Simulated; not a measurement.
## YCrB4 (Pbam): the dielectric response by several routes

How strongly does YCrB4 (Pbam) screen? Routes: perturbation theory, a sum over states and the RPA step of G0W0.

Main program and level: unnamed code; linear response on LDA, plane waves, PAW.

**1. Set-up**

It takes space group Pbam (No. 55, orthorhombic). Conventional cell: a = 5.972 Å, b = 11.460 Å, c = 3.461 Å, α = 90.00°, β = 90.00°, γ = 90.00°. Nearest to Y lie 14 B at 2.62 to 2.76 Å. Cr has 10 B at 2.25 to 2.33 Å and 1 Cr at 2.30 Å nearest. B has 3 B at 1.80 to 1.86 Å and 2 Cr at 2.31 Å and 4 Y at 2.72 to 2.74 Å nearest. B has 3 B at 1.74 to 1.86 Å and 2 Cr at 2.33 Å and 4 Y at 2.66 to 2.76 Å nearest. Nearest to B lie 3 B at 1.71 to 1.74 Å and 4 Cr at 2.25 Å and 2 Y at 2.62 Å. B has 3 B at 1.74 to 1.82 Å and 2 Cr at 2.31 Å and 4 Y at 2.70 to 2.72 Å nearest. Farther neighbours are not listed.

Structure file:

```xyz
24
Lattice="5.9720 0.0000 0.0000 0.0000 11.4600 0.0000 0.0000 0.0000 3.4610" Properties=species:S:1:pos:R:3 pbc="T T T"
Y     0.7412    1.7232    0.0000
Y     5.2308    9.7368    0.0000
Y     3.7272    4.0068    0.0000
Y     2.2448    7.4532    0.0000
Cr    0.7174    4.8336    0.0000
Cr    5.2546    6.6264    0.0000
Cr    3.7034    0.8964    0.0000
Cr    2.2686   10.5636    0.0000
B     1.6655    3.6290    1.7305
B     4.3065    7.8310    1.7305
B     4.6515    2.1010    1.7305
B     1.3205    9.3590    1.7305
B     2.8403    2.1914    1.7305
B     3.1317    9.2686    1.7305
B     5.8263    3.5386    1.7305
B     0.1457    7.9214    1.7305
B     2.3153    0.5334    1.7305
B     3.6567   10.9266    1.7305
B     5.3013    5.1966    1.7305
B     0.6707    6.2634    1.7305
B     2.1568    5.3571    1.7305
B     3.8152    6.1029    1.7305
B     5.1428    0.3729    1.7305
B     0.8292   11.0871    1.7305
```

Geometry: measured cell, ions relaxed with LDA. The runs that relaxed it are not among those shown. The default PAW set here is soft_2. Its files were made with PBE.

**2. Response to a homogeneous field**

The response to a uniform field gives ε∞, a yardstick for the screening that GW builds on its mesh.

This step: dielectric response by perturbation theory, LDA, plane waves, PAW.

Input file input.yaml:

```yaml
crystal:
  lattice:
    - [5.972, 0.0, 0.0]
    - [0.0, 11.46, 0.0]
    - [0.0, 0.0, 3.461]
  atoms:
    - { symbol: "Y", position: [0.1241200588, 0.1503666468, 0.0] }
    - { symbol: "Y", position: [0.8758799412, 0.8496333532, 0.0] }
    - { symbol: "Y", position: [0.6241200588, 0.3496333532, 0.0] }
    - { symbol: "Y", position: [0.3758799412, 0.6503666468, 0.0] }
    - { symbol: Cr, position: [0.1201299695, 0.421778839, 0.0] }
    - { symbol: Cr, position: [0.8798700305, 0.578221161, 0.0] }
    - { symbol: Cr, position: [0.6201299695, 0.078221161, 0.0] }
    - { symbol: Cr, position: [0.3798700305, 0.921778839, 0.0] }
    - { symbol: B, position: [0.2788786994, 0.3166664433, 0.5] }
    - { symbol: B, position: [0.7211213006, 0.6833335567, 0.5] }
    - { symbol: B, position: [0.7788786994, 0.1833335567, 0.5] }
    - { symbol: B, position: [0.2211213006, 0.8166664433, 0.5] }
    - { symbol: B, position: [0.4755978637, 0.1912257198, 0.5] }
    - { symbol: B, position: [0.5244021363, 0.8087742802, 0.5] }
    - { symbol: B, position: [0.9755978637, 0.3087742802, 0.5] }
    - { symbol: B, position: [0.0244021363, 0.6912257198, 0.5] }
    - { symbol: B, position: [0.3876900752, 0.0465439877, 0.5] }
    - { symbol: B, position: [0.6123099248, 0.9534560123, 0.5] }
    - { symbol: B, position: [0.8876900752, 0.4534560123, 0.5] }
    - { symbol: B, position: [0.1123099248, 0.5465439877, 0.5] }
    - { symbol: B, position: [0.3611603252, 0.4674623972, 0.5] }
    - { symbol: B, position: [0.6388396748, 0.5325376028, 0.5] }
    - { symbol: B, position: [0.8611603252, 0.0325376028, 0.5] }
    - { symbol: B, position: [0.1388396748, 0.9674623972, 0.5] }
kpoints:
  mp_grid: { grid: [4, 2, 6] }
hamiltonian:
  xc: lda
scf:
  occupations: { method: fixed }
dielectric: {}
```

Launch:

```
$ dft run input.yaml --threads 2 --pin off --max-ram 92160MiB --backend cuda --events-out ev --progress --plain --runs-dir out --devices 1 --max-vram 13GiB
```

Numbers of over 12 decimals in the logs are rounded to 6 here.

The log of the run:

```text
GPUs: using 1 of 1 available (devices: 1).
Engine: dft, x86_64-unknown-linux-gnu
Pseudopotentials: kind: paw
Pseudopotential: Y, paw, valence charge 11, recommended cutoff 420 eV (normal), Y.paw
Pseudopotential: Cr, paw, valence charge 14, recommended cutoff 420 eV (normal), Cr.paw
Pseudopotential: B, paw, valence charge 3, recommended cutoff 420 eV (normal), B.paw
Functional definition: SPW92
  exchange = slater_x
  correlation = pw_c
device memory: the entry about to start is reckoned to put 3.6 GiB on a device that reports 54.1 GiB free (of which the cap on the GPU budget leaves the run 13.0 GiB)
GPU FFT provider: cuFFT
GPU libraries: cuBLAS 13.8.2, cuFFT 12.4.0, cuSOLVER 12.3.4
Crystal: 24 atoms, lattice volume = 236.868 Å³
Basis set: ecut = 420 eV, 4603 PW (Γ), exchange–correlation on 80×160×48 points (8 copies of the dense FFT grid, shifted against one another)
Bands: 98, of which v1, the nominal top of the filled ones, is band 74 counted from 1 (73 counted from 0)
Symmetry: 8 space group operations
k-points: 28 of 48 (irreducible under 1 space group operation, time reversal used)
Non-local potential: Y, projectors of the file, l = 0: 3, l = 1: 2, l = 2: 2, l = 3: 1
Non-local potential: Cr, projectors of the file, l = 0: 3, l = 1: 2, l = 2: 3, l = 3: 1
Non-local potential: B, projectors of the file, l = 0: 2, l = 1: 2, l = 2: 1
PAW form: soft (Blöchl's): semilocal exchange-correlation on the pseudo side does not see the compensation charge
PAW frozen core: Y, regenerated for the run's functional, and the local potential with it (the file was generated under x = pbe(κ = 0.804, μ = 0.219515), c = pbe(β = 0.066725))
PAW frozen core: Cr, regenerated for the run's functional, and the local potential with it (the file was generated under x = pbe(κ = 0.804, μ = 0.219515), c = pbe(β = 0.066725))
PAW frozen core: B, regenerated for the run's functional, and the local potential with it (the file was generated under x = pbe(κ = 0.804, μ = 0.219515), c = pbe(β = 0.066725))
PAW one-centre angular grid: Y, 590 points (default); XC on 64 Gauss nodes
PAW one-centre angular grid: Cr, 590 points (default); XC on 64 Gauss nodes
PAW one-centre angular grid: B, 110 points (default); XC on 64 Gauss nodes
Initial density: superposition of atomic densities (neutral atoms: chi_scale 0, normalization atom), corrected by the library's trained network
Initial wavefunctions: pseudopotential atomic-orbital guess
GPU buffer pool allocated for 76800 grid points (all kernels)
GPU transforms: local potential and band sums: pruned to the plane-wave sphere, on 40×80×24
Functional: x = slater, c = lda
SCF iter   1: F=—  HF=-30687.693915 eV  |F-HF|=—  |Δ(HF+E_count)|=         —  Δρ=1.04e-2  dr2=2.62e-1  ethr=1.77e-3  ⟨swp⟩=3.4  Hψ=8612  notcnv=0  defer=517
preconditioner: auto → Resta (q_TF=auto, 2.523 Å⁻¹)  ε∞=6.1  [insulator: Δε(μ)=0.237 eV  Ē_g=11.110 eV  n_scr=70 (ndim 8)  ℏωp=25.1 eV  f_vac=0.000  ε∞_Penn≈6.1]
SCF iter   2: F=—  HF=-30687.668143 eV  |F-HF|=—  |Δ(HF+E_count)|=   2.58e-2  Δρ=1.05e-2  dr2=2.70e-1  ethr=1.77e-4  ⟨swp⟩=2.0  Hψ=3402  notcnv=0  defer=607
SCF iter   3: F=—  HF=-30687.649776 eV  |F-HF|=—  |Δ(HF+E_count)|=   1.84e-2  Δρ=6.37e-3  dr2=1.37e-1  ethr=1.77e-4  ⟨swp⟩=2.0  Hψ=3170  notcnv=0  defer=592
SCF iter   4: F=—  HF=-30687.635781 eV  |F-HF|=—  |Δ(HF+E_count)|=   1.40e-2  Δρ=2.39e-3  dr2=1.84e-2  ethr=9.24e-5  ⟨swp⟩=2.0  Hψ=2778  notcnv=0  defer=614
SCF iter   5: F=—  HF=-30687.633605 eV  |F-HF|=—  |Δ(HF+E_count)|=   2.18e-3  Δρ=6.31e-4  dr2=1.28e-3  ethr=1.24e-5  ⟨swp⟩=2.0  Hψ=2742  notcnv=0  defer=616
SCF iter   6: F=—  HF=-30687.632497 eV  |F-HF|=—  |Δ(HF+E_count)|=   1.11e-3  Δρ=1.08e-4  dr2=4.13e-5  ethr=8.65e-7  ⟨swp⟩=2.0  Hψ=2766  notcnv=0  defer=487
SCF iter   7: F=—  HF=-30687.632350 eV  |F-HF|=—  |Δ(HF+E_count)|=   1.47e-4  Δρ=1.41e-5  dr2=5.25e-7  ethr=2.79e-8  ⟨swp⟩=2.0  Hψ=2902  notcnv=0  defer=484
SCF iter   8: F=—  HF=-30687.633516 eV  |F-HF|=—  |Δ(HF+E_count)|=   1.17e-3  Δρ=4.78e-6  dr2=6.75e-8  ethr=3.54e-10  ⟨swp⟩=2.1  Hψ=3763  notcnv=0  defer=484
SCF iter   9: F=—  HF=-30687.633516 eV  |F-HF|=—  |Δ(HF+E_count)|=   4.27e-9  Δρ=6.48e-7  dr2=1.15e-9  ethr=4.56e-11  ⟨swp⟩=2.0  Hψ=2895  notcnv=0  defer=484
SCF iter  10: F=-30687.633516 eV  HF=-30687.633516 eV  |F-HF|=2.55e-11  |Δ(HF+E_count)|=  9.57e-10  Δρ=1.32e-7  dr2=4.51e-11  ethr=1.00e-12  ⟨swp⟩=11.6  Hψ=11830  notcnv=0
SCF 1 converged in 10 iterations: F = -30687.633516 eV  dr2 = 4.51e-11
  greatest PAW one-centre occupation: 1.000 electrons in one spin orbital (limit 2), on the Cr atom at site 7 (counted from 0), in its partial waves of l = 0
the response reads at least the filled bands of the reference SCF and the lowest empty band at each k-point, and that SCF's band table does not vouch for those bands. The notice of the band table in this run's record says why
device memory: the entry about to start is reckoned to put 0.1 GiB (of the 0.3 GiB reckoned in all, the device holds 0.2 GiB already) on a device that reports 60.6 GiB free (of which the cap on the GPU budget leaves the run 12.8 GiB)
device memory: the entry about to start is reckoned to put 3.2 GiB (of the 3.4 GiB reckoned in all, the device holds 0.2 GiB already) on a device that reports 61.2 GiB free (of which the cap on the GPU budget leaves the run 12.8 GiB)
DFPT response loops at Γ: preconditioner auto → Resta (q_TF=auto, 2.523 Å⁻¹)  ε∞=18.8 (no band partly filled); β = 1.00, the filter's whole step (`scf.mixing.beta` (0.50) is not read by the response loops at its default; to damp them type it under 1.00, their step now; it binds the ground state too); Broyden in place of MSR1
── the response to a field inside a basis, on 10×6×16 k-points: an SCF that follows is theirs, and a resumed run solves both again ──
device memory: the entry about to start is reckoned to put 1.7 GiB on a device that reports 68.0 GiB free (of which the cap on the GPU budget leaves the run 12.7 GiB)
GPU FFT provider: cuFFT
GPU libraries: cuBLAS 13.8.2, cuFFT 12.4.0, cuSOLVER 12.3.4
Bands: 75, of which v1, the nominal top of the filled ones, is band 74 counted from 1 (73 counted from 0)
k-points: 120 of 960
Initial density: handed on by an earlier stage of this run
Initial wavefunctions: pseudopotential atomic-orbital guess (no wavefunctions were taken with the density)
GPU buffer pool allocated for 76800 grid points (all kernels)
GPU transforms: band sums: pruned to the plane-wave sphere, on 40×80×24
Eigensolver: Dense (120 Hₖ)
SCF iter   1: F=—  HF=-30687.406084 eV  |F-HF|=—  |Δ(HF+E_count)|=         —  Δρ=5.83e-4  dr2=3.81e-4  ethr=1.00e-1
preconditioner: auto → Resta (q_TF=auto, 2.523 Å⁻¹)  ε∞=9.5  [insulator: Δε(μ)=0.200 eV  Ē_g=8.624 eV  n_scr=70 (ndim 8)  ℏωp=25.1 eV  f_vac=0.000  ε∞_Penn≈9.5]
SCF iter   2: F=—  HF=-30687.406059 eV  |F-HF|=—  |Δ(HF+E_count)|=   2.44e-5  Δρ=4.21e-4  dr2=2.87e-4  ethr=2.57e-7
SCF iter   3: F=—  HF=-30687.406063 eV  |F-HF|=—  |Δ(HF+E_count)|=   3.76e-6  Δρ=3.56e-4  dr2=3.60e-4  ethr=1.94e-7
SCF iter   4: F=—  HF=-30687.406030 eV  |F-HF|=—  |Δ(HF+E_count)|=   3.26e-5  Δρ=4.38e-5  dr2=2.09e-6  ethr=1.94e-7
SCF iter   5: F=-30687.406030 eV  HF=-30687.406030 eV  |F-HF|=1.42e-8  |Δ(HF+E_count)|=   4.54e-7  Δρ=5.09e-6  dr2=4.27e-8  ethr=1.41e-9
SCF 1 converged in 5 iterations: F = -30687.406030 eV  dr2 = 4.27e-8
  greatest PAW one-centre occupation: 1.000 electrons in one spin orbital (limit 2), on the Cr atom at site 6 (counted from 0), in its partial waves of l = 0
device memory: the entry about to start is reckoned to put 0.1 GiB (of the 1.3 GiB reckoned in all, the device holds 1.2 GiB already) on a device that reports 57.9 GiB free (of which the cap on the GPU budget leaves the run 11.7 GiB)
device memory: the entry about to start is reckoned to put 10.7 GiB (of the 10.8 GiB reckoned in all, the device holds 0.1 GiB already) on a device that reports 59.4 GiB free (of which the cap on the GPU budget leaves the run 12.5 GiB)
DFPT response loops at Γ: preconditioner auto → Resta (q_TF=auto, 2.523 Å⁻¹)  ε∞=17.2 (no band partly filled); β = 1.00, the filter's whole step (`scf.mixing.beta` (0.50) is not read by the response loops at its default; to damp them type it under 1.00, their step now; it binds the ground state too); Broyden in place of MSR1
WARN: field response: inside a basis, on 10×6×16 points, no mesh in reach settles it: take ε∞, Z* and everything formed from them with what they may err, as stated (eps_inf_uncertainty, zstar_uncertainty_e), and compare with field_mesh: kpoints on a denser kpoints.mp_grid
SCF converged after 10 iterations
Free energy (F): -30687.633516 eV
Harris-Foulkes:  -30687.633516 eV  (|F-HF|=2.55e-11)
Internal energy: -30687.633516 eV  (E = F + TS)
E sigma→0 (E₀):  -30687.633516 eV
Fermi energy:    13.474778 eV
--- Per-component energies (eV) ---
  E_band       = -820.049904
  E_kinetic    = 3397.243566
  E_local      = -9478.087359  (includes V_loc(G=0)·N_el)
  E_nonlocal   = 733.161123
  E_hartree    = 3949.205373
  E_xc         = -1769.985187
  E_vxc        = -2136.640102  (∫ρ·V_xc dr)
  E_paw        = -16620.600713  (= ΣΔE_a)
  E_vpaw       = -1234.138625  (= ΣTr[D̂ρ^β])
  E_aug_tail   = 0.001371  (compensation charges beyond the density's cutoff)
  E_ewald      = -10902.083882
  E_core_change = 3.512191  (= ΣΔE_core)
  E_smearing   = -0.000000  (= −TS)
  E_closure    = 0.000000  (closes the sum)
  Σ components = -30687.633516   (vs F -30687.633516, Δ=0.00e0)
--- Band table (eV; the first three rows and the last of 28) ---
  k-point 0: bands = [... 70 lower, 12.4133, 12.9805, 13.1838, 13.2068, 14.3578, 14.3863, 14.6713, 14.7388, ... 20 higher]
  k-point 1: bands = [... 70 lower, 12.5512, 13.0331, 13.1013, 13.1923, 13.8435, 14.2220, 14.3545, 14.4124, ... 20 higher]
  k-point 2: bands = [... 70 lower, 12.4477, 12.9899, 13.0237, 13.1174, 13.6451, 13.9131, 14.1397, 14.2386, ... 20 higher]
  k-point 27: bands = [... 70 lower, 12.0632, 12.0632, 13.0194, 13.0194, 13.7527, 13.7527, 14.6456, 14.6456, ... 20 higher]
--- Dielectric response (ions clamped): 3 representative field directions + reference, inside a basis on a mesh of 960 k-points (Σ response iterations 21) ---
  ε∞ (high-frequency dielectric tensor):
       55.043535    -0.000000    -0.000000
       -0.000000    39.186061     0.000000
       -0.000000     0.000000    37.632959
  Born effective charges Z* (e; rows j = field, columns β = displacement):
    site 0:
         4.93534   -0.17355   -0.00000
         0.57960    3.68937    0.00000
         0.00000    0.00000    3.09161
    site 1:
         4.93534   -0.17355   -0.00000
         0.57960    3.68937    0.00000
         0.00000    0.00000    3.09161
    site 2:
         4.93534    0.17355    0.00000
        -0.57960    3.68937    0.00000
        -0.00000    0.00000    3.09161
    site 3:
         4.93534    0.17355    0.00000
        -0.57960    3.68937    0.00000
        -0.00000    0.00000    3.09161
    site 4:
        -4.26895   -1.03338   -0.00000
        -1.12592   -3.52252   -0.00000
        -0.00000   -0.00000   -2.65319
    site 5:
        -4.26895   -1.03338   -0.00000
        -1.12592   -3.52252   -0.00000
        -0.00000   -0.00000   -2.65319
    site 6:
        -4.26895    1.03338    0.00000
         1.12592   -3.52252   -0.00000
         0.00000   -0.00000   -2.65319
    site 7:
        -4.26895    1.03338    0.00000
         1.12592   -3.52252   -0.00000
         0.00000   -0.00000   -2.65319
    site 8:
        -0.07250   -0.04596   -0.00000
         0.59987    0.42457   -0.00000
         0.00000   -0.00000   -1.47874
    site 9:
        -0.07250   -0.04596   -0.00000
         0.59987    0.42457   -0.00000
         0.00000   -0.00000   -1.47874
    site 10:
        -0.07250    0.04596   -0.00000
        -0.59987    0.42457   -0.00000
        -0.00000   -0.00000   -1.47874
    site 11:
        -0.07250    0.04596   -0.00000
        -0.59987    0.42457   -0.00000
        -0.00000   -0.00000   -1.47874
    site 12:
        -0.22040   -0.71352   -0.00000
[...]
site 13:
[...]
site 14:
[...]
site 15:
[...]
site 16:
[...]
site 17:
[...]
site 18:
[...]
site 19:
[...]
site 20:
         0.14259    0.34262    0.00000
         0.69876   -0.09765    0.00000
         0.00000    0.00000   -0.02917
    site 21:
         0.14259    0.34262    0.00000
         0.69876   -0.09765   -0.00000
         0.00000    0.00000   -0.02917
    site 22:
         0.14259   -0.34262   -0.00000
        -0.69876   -0.09765   -0.00000
        -0.00000   -0.00000   -0.02917
    site 23:
         0.14259   -0.34262   -0.00000
        -0.69876   -0.09765   -0.00000
        -0.00000   -0.00000   -0.02917
  Z* charge neutrality: 1.768e-1 e pre-enforcement
  solved inside a basis spanned on kpoints, on 10×6×16 k-points, which do not settle them: ε∞ is read to err by 1.7e1, Z* by 1.6e0 e (field_mesh: kpoints solves on kpoints); Z* is corrected for what the basis lacks
```

It took 2.2 min on 1 × NVIDIA H100 80GB HBM3 (shared by 6 runs) with 2 threads of AMD EPYC 7R13 (Zen 3), shared host; peak memory 12 GiB; 3.5 min of CPU time.

Numbers from this step:

```
stated error of ε∞ : 17
```

One over ε∞ averages 0.02, well under the quarter of exact exchange in PBE0, which by this rule of thumb may open the gap too far.

High-frequency dielectric tensor:

```
55.04  0.00  0.00
 0.00 39.19  0.00
 0.00  0.00 37.63
```

Born effective charge (e), principal values of the symmetric part by kind of site:

| atom | atoms with these values | low | middle | high | mean |
| --- | --- | --- | --- | --- | --- |
| Y1 | 4 | 3.09 | 3.66 | 4.97 | 3.91 |
| Cr5 | 4 | -5.04 | -2.75 | -2.65 | -3.48 |
| B9 | 4 | -1.48 | -0.20 | 0.55 | -0.38 |
| B13 | 4 | -0.65 | 0.00 | 0.34 | -0.10 |
| B17 | 4 | -0.58 | 0.00 | 0.73 | 0.05 |
| B21 | 4 | -0.51 | -0.03 | 0.56 | 0.01 |

In full for Y1:

```
 4.94 -0.17  0.00
 0.58  3.69  0.00
 0.00  0.00  3.09
```

(Part 1 of 2 ends here.)

[Paths, hosts, dates, memory and timing lines, banners, echoed tables and standing remarks are left out of the program output.]

[Logs are printed without paths, hosts, clocks, repeated set-up lines and the standing remarks that a program may print on its own settings, such as how far it seeks lower states.]

[Runs of the session that timed out or met a known fault of the program may be left out.]

[Cells called generated may have been cut or substituted from an entry of the Crystallography Open Database or the Materials Project.]

[Hosts, paths, dates, database ids (printed as entryN), source tags and the programs' standing remarks are cut or masked in the printed files.]
